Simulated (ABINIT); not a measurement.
## A GW chain in ABINIT: In2S3 (R-3c)

Wanted: ground state, empty states, screening and self-energy for In2S3 (R-3c).

Main program and level: ABINIT 10.8.3; PBEsol and many-body steps on it, plane waves.

This is a report of a sequence of runs, with most program output left out.

### 1. Set-up

It takes space group R-3c (No. 167, trigonal). The conventional cell has a = 6.561 Å, b = 6.561 Å, c = 17.570 Å, α = 90.00°, β = 90.00°, γ = 120.00°. Nearest to In lie 6 S at 2.51 to 2.75 Å. Nearest to S lie 4 In at 2.51 to 2.75 Å. Farther neighbours and most contacts between anions are not listed.

The cell and positions come from the Crystallography Open Database and are kept as given unless a step says otherwise.

### 2. Ground state

This step: ABINIT 10.8.3; DFT, PBEsol, plane waves, norm-conserving pseudopotentials.

The ground-state density comes first.

run.abi

```
acell 3*1.0 Angstrom
rprim 
  3.280500000020 1.893997558088 5.856666666700
  -3.280500000020 1.893997558088 5.856666666700
  0.000000000000 -3.787995116177 5.856666666700
ntypat 2
znucl 49 16
natom 10
typat 1 1 1 1 2 2 2 2 2 2
xred 
  0.355000000000 0.355000000000 0.355000000000
  0.145000000000 0.145000000000 0.145000000000
  0.645000000000 0.645000000000 0.645000000000
  0.855000000000 0.855000000000 0.855000000000
  0.560000000000 0.940000000000 0.250000000000
  0.250000000000 0.560000000000 0.940000000000
  0.940000000000 0.250000000000 0.560000000000
  0.440000000000 0.060000000000 0.750000000000
  0.750000000000 0.440000000000 0.060000000000
  0.060000000000 0.750000000000 0.440000000000
pp_dirpath "pseudos"
pseudos "In.upf, S.upf"
ecut 31
ngkpt 4 4 4
nshiftk 1
shiftk 0 0 0
kptopt 1
chksymbreak 0
nband 53
occopt 1
tolvrs 1e-10
nstep 60
prtwf 0
optforces 0
optstress 0
indata_prefix "in"
outdata_prefix "out"
tmpdata_prefix "tmp"
```

Command:

```console
> OMP_NUM_THREADS=1 mpirun -n 4 abinit run.abi > log
```

It took 3.5 min on 4 MPI ranks of Arm Neoverse V1, shared host; peak memory 0.83 GiB.

Numbers from this step:

```
total energy               : -9020.3508 eV
gap                        : 0.4699 eV
k of the valence top       : 0.25, 0, 0
k of the conduction bottom : 0, 0, 0
least direct gap           : 0.6857 eV
```

The gap is indirect, with the least direct gap 0.22 eV higher.

### 3. Bands along the symmetry lines

The cheap functional maps the bands first; the places of the edges decide which points the dearer methods must see.

run.abi, as its differences from that of step 2:

```diff
@@ -23,14 +23,45 @@
 ecut 31
-ngkpt 4 4 4
-nshiftk 1
-shiftk 0 0 0
-kptopt 1
-chksymbreak 0
-nband 53
-occopt 1
-tolvrs 1e-10
-nstep 60
+iscf -2
+irdden 1
+kptopt 0
+nkpt 31
+kpt 
+  0.00000000 0.00000000 0.00000000
+  0.12500000 0.12500000 0.12500000
+  0.25000000 0.25000000 0.25000000
+  0.37500000 0.37500000 0.37500000
+  0.50000000 0.50000000 0.50000000
+  0.56590297 0.43409703 0.50000000
+  0.63180593 0.36819407 0.50000000
+  0.69770889 0.30229111 0.50000000
+  0.76361186 0.23638814 0.50000000
+  0.50000000 -0.23638814 0.23638814
+  0.50000000 -0.17729111 0.17729111
+  0.50000000 -0.11819407 0.11819407
+  0.50000000 -0.05909703 0.05909703
+  0.50000000 0.00000000 0.00000000
+  0.37500000 0.00000000 0.00000000
+  0.25000000 0.00000000 0.00000000
+  0.12500000 0.00000000 0.00000000
+  0.00000000 0.00000000 0.00000000
+  0.09204852 -0.09204852 0.00000000
+  0.18409703 -0.18409703 0.00000000
+  0.27614555 -0.27614555 0.00000000
+  0.36819407 -0.36819407 0.00000000
+  0.63180593 0.00000000 0.36819407
+  0.59885445 0.00000000 0.40114555
+  0.56590297 0.00000000 0.43409703
+  0.53295148 0.00000000 0.46704852
+  0.50000000 0.00000000 0.50000000
+  0.37500000 0.00000000 0.37500000
+  0.25000000 0.00000000 0.25000000
+  0.12500000 0.00000000 0.12500000
+  0.00000000 0.00000000 0.00000000
+istwfk *1
+nband 51
+nbdbuf 2
+tolwfr 1e-08
+nstep 40
 prtwf 0
-optforces 0
-optstress 0
+prtvol 0
 indata_prefix "in"
```

The job ended after 3.9 min (4 MPI ranks; peak memory 0.7 GiB; 15 min of CPU time).

This step gave:

```yaml
gap: 0.4503 eV
k_of_the_valence_top: 0.1841, -0.1841, 0
k_of_the_conduction_bottom: 0, 0, 0
least_direct_gap: 0.6857 eV
```

The gap is 0.450 eV, −0.020 eV from the run before at this level.

The electronic bands at the labelled points (eV, zero at the top of the highest filled band):

```csv
point,band 41,band 42,band 43,band 44,band 45,band 46,band 47,band 48
Γ,-0.35,-0.33,-0.24,-0.24,0.45,2.22,3.11,4.85
halfway,-0.40,-0.40,-0.23,-0.23,1.60,2.28,2.94,4.48
T,-0.33,-0.33,-0.33,-0.33,2.02,2.02,3.49,3.49
halfway,-0.83,-0.83,-0.46,-0.46,2.33,2.33,3.66,3.66
H2,-0.60,-0.60,-0.37,-0.37,2.41,2.41,3.07,3.07
jump to H0,-0.60,-0.60,-0.37,-0.37,2.41,2.41,3.07,3.07
halfway,-0.57,-0.57,-0.26,-0.26,2.23,2.23,2.96,2.96
L,-0.97,-0.97,-0.16,-0.16,2.24,2.24,3.13,3.13
halfway,-0.57,-0.56,-0.20,-0.02,1.96,2.20,3.28,4.17
Γ,-0.35,-0.33,-0.24,-0.24,0.45,2.22,3.11,4.85
halfway,-0.62,-0.22,-0.19,0.00,2.13,2.26,3.35,3.65
S0,-0.62,-0.52,-0.48,-0.20,2.27,2.50,2.73,3.10
jump to S2,-0.62,-0.52,-0.48,-0.20,2.27,2.50,2.73,3.10
halfway,-0.83,-0.62,-0.28,-0.19,2.55,2.67,3.02,3.03
F,-0.93,-0.65,-0.21,-0.18,2.57,2.86,2.88,3.41
halfway,-0.61,-0.55,-0.32,-0.20,2.00,2.49,3.40,4.09
Γ,-0.35,-0.33,-0.24,-0.24,0.45,2.22,3.11,4.85
```

### 4. Empty states on the mesh, 2×2×2 mesh, 185 bands

The sums over transitions need many empty states on a uniform mesh; this step solves for them.

run.abi

```
acell 3*1.0 Angstrom
rprim 
  3.280500000020 1.893997558088 5.856666666700
  -3.280500000020 1.893997558088 5.856666666700
  0.000000000000 -3.787995116177 5.856666666700
ntypat 2
znucl 49 16
natom 10
typat 1 1 1 1 2 2 2 2 2 2
xred 
  0.355000000000 0.355000000000 0.355000000000
  0.145000000000 0.145000000000 0.145000000000
  0.645000000000 0.645000000000 0.645000000000
  0.855000000000 0.855000000000 0.855000000000
  0.560000000000 0.940000000000 0.250000000000
  0.250000000000 0.560000000000 0.940000000000
  0.940000000000 0.250000000000 0.560000000000
  0.440000000000 0.060000000000 0.750000000000
  0.750000000000 0.440000000000 0.060000000000
  0.060000000000 0.750000000000 0.440000000000
pp_dirpath "pseudos"
pseudos "In.upf, S.upf"
ecut 31
ngkpt 2 2 2
nshiftk 1
shiftk 0 0 0
kptopt 1
chksymbreak 0
iscf -2
irdden 1
istwfk *1
nband 185
nbdbuf 16
tolwfr 1e-09
nstep 60
prtvol 0
indata_prefix "in"
outdata_prefix "out"
tmpdata_prefix "tmp"
```

It took 2.8 min on 4 MPI ranks; peak memory 0.58 GiB; 11 min of CPU time.

Numbers from this step:

```yaml
gap: 0.6106 eV
k_of_the_valence_top: 0.5, 0, 0
k_of_the_conduction_bottom: 0, 0, 0
least_direct_gap: 0.6857 eV
k_points_computed: 4
lowest_point_of_the_top_converged_band_above_the_valence_top: 32.74 eV
```

On this mesh the gap is 0.611 eV. The earlier step found 0.470 eV, so this mesh misses an edge.

### 5. Screening, 2×2×2 mesh, 169 bands, screening to 87.1 eV

The RPA dielectric matrix is built and inverted for each q.

This step: RPA screening on PBEsol, plane waves, norm-conserving pseudopotentials.

run.abi, as its differences from that of step 4:

```diff
@@ -28,10 +28,11 @@
 chksymbreak 0
-iscf -2
-irdden 1
 istwfk *1
-nband 185
-nbdbuf 16
-tolwfr 1e-09
-nstep 60
-prtvol 0
+occopt 1
+irdwfk 1
+optdriver 3
+nband 169
+ecuteps 3.2
+inclvkb 2
+awtr 1
+symchi 1
 indata_prefix "in"
```

The job ended after 2.6 min (4 MPI ranks; peak memory 3.1 GiB; 10 min of CPU time).

This step gave:

```
ε∞ with local fields, on this mesh, along the program's q direction : 41.59
the same without local fields                                       : 43.78
plasma frequency                                                    : 23.57 eV
plane waves in the screening matrix                                 : 405
```

Local fields lower ε∞ by 5 %. On a Γ-centred mesh this coarse the value itself is usually too large, while a short band sum pulls it down.

### 6. Self-energy, 2×2×2 mesh, 169 bands, screening to 87.1 eV

The self-energy is evaluated for the states that the input lists, and the levels follow from it, in one-shot runs by the linearised quasiparticle equation.

This step: G0W0 on PBEsol, plane waves, norm-conserving pseudopotentials.

run.abi, as its differences from that of step 5:

```diff
@@ -31,8 +31,17 @@
 irdwfk 1
-optdriver 3
+optdriver 4
 nband 169
+gwcalctyp 0
+ecutsigx 31
+symsigma 1
+nkptgw 2
+kptgw 
+  0.5000000000 0.0000000000 0.0000000000
+  0.0000000000 0.0000000000 0.0000000000
+bdgw 
+  43 46
+  43 46
 ecuteps 3.2
-inclvkb 2
-awtr 1
-symchi 1
+irdscr 1
+ppmodel 1
 indata_prefix "in"
```

Wall time 22 s (4 MPI ranks); peak memory 2.1 GiB; 86 s of CPU time.

Numbers from this step:

| Property | Result |
| --- | --- |
| G0W0 gap on the points computed | 1.148 eV |
| starting gap on the mesh | 0.6106 eV |
| k of the valence top | 0.5, 0, 0 |
| k of the conduction bottom | 0, 0, 0 |
| Z at the valence top | 0.772 |
| Z at the conduction bottom | 0.799 |
| least direct G0W0 gap on the computed points | 1.286 eV |

The gap on the mesh goes from 0.61 eV to 1.15 eV, a correction of +0.54 eV. The start differs from the 0.47 eV found before because the two sample other k points.

Limits: finite bands, cutoff and mesh; exchange with frozen shells missing; no spin-orbit coupling; coarse k mesh. v1 is the top filled band, c1 the lowest empty one. Levels before and after the correction, in eV, zero at the valence-band top of each column:

```csv
,conduction bottom,valence top
Kohn-Sham,0.61,0.00
G0W0,1.15,0.00
```

```csv
,level,energy (eV)
Kohn-Sham,(0.5 0 0) v2-v1,0.000
Kohn-Sham,(0.5 0 0) c1-c2,2.398
Kohn-Sham,Γ v2-v1,-0.075
Kohn-Sham,Γ c1,0.611
Kohn-Sham,Γ c2,2.385
G0W0,(0.5 0 0) v2-v1,0.000
G0W0,(0.5 0 0) c1-c2,2.890
G0W0,Γ v2-v1,-0.138
G0W0,Γ c1,1.148
G0W0,Γ c2,2.820
```

### 7. Where the time went

Times are wall times on 4 MPI ranks of Arm Neoverse V1, shared host, good to a factor of about two.

```csv
step,time,share,memory (GiB)
ground state,3.5 min,26 %,0.83
bands along the symmetry lines,3.9 min,29 %,0.7
empty states on the mesh,2.8 min,22 %,0.58
screening,2.6 min,20 %,3.1
self-energy,22 s,3 %,2.1
```

### 8. Results

- PBEsol gap: 0.45 eV, indirect
- G0W0 gap on the mesh: 1.15 eV
- G0W0 gap over the zone (rigid shift): 0.99 eV
- GW settings: 2×2×2 mesh, 169 bands, screening to 87.1 eV, Godby-Needs plasmon pole
- known limits: not at the basis limit; exchange with frozen shells missing; mesh may overstate the screening; no spin-orbit coupling; coarse k mesh

**Reading.** G0W0 moves the gap on the mesh from 0.61 eV to 1.15 eV (+0.54 eV), with Z of 0.77 and 0.80 at the edges. The mesh misses the band edges by 0.16 eV in all; a rigid shift gives 0.99 eV for the zone. Local fields lower the RPA ε∞ on this mesh from 43.78 to 41.59; a Γ-centred mesh this coarse tends to raise both, most where the direct gap is narrow, while a short band sum lowers them. Only 2 of the mesh's irreducible points were corrected, so a valley elsewhere could overtake. Bands and cutoff are finite, so the gap is not at the basis limit. The miss can reach some tenths of an eV and take either sign; the mesh is an error of its own. In the G0W0 run levels were corrected at 2 k points alone, so a gap called «on the mesh» is the least over those, and an edge elsewhere would be missed. A denser mesh or path gives a starting gap of 0.45 eV: the GW mesh misses a band edge, so its gaps are not the fundamental one. The 2×2×2 mesh is coarse for this cell, which bears on the long-range parts of exchange and screening. The norm-conserving file of at least one element keeps a d shell over frozen s and p shells of the same row. Exchange with those shells is missing from the self-energy, an error of 0.3 to 0.9 eV in cases checked, whose sign depends on which edge lies on those atoms. The RPA ε∞ on this mesh reaches over 25; with a narrow direct gap a coarse mesh can overstate it, and the correction is then too small. The many-body steps are scalar-relativistic: spin-orbit coupling is not in them.

[Paths, hosts, dates, memory and timing lines, banners, echoed tables and standing remarks are left out of the program output.]

[Logs are printed without paths, hosts, clocks, repeated set-up lines and the standing remarks that a program may print on its own settings, such as how far it seeks lower states.]

[Runs of the session that timed out or met a known fault of the program may be left out.]

[Hosts, paths, dates, database ids (printed as entryN), source tags and the programs' standing remarks are cut or masked in the printed files.]

[G0W0 gaps are taken among the corrected bands and points alone; a level outside them can change the order at an edge.]

[Where the unnamed code stands beside ABINIT at settings called matched, ABINIT's density can come from a denser mesh and the files from another edition; pairs whose starting gaps differed by over 0.03 eV were left out, so agreement reads better than it is.]
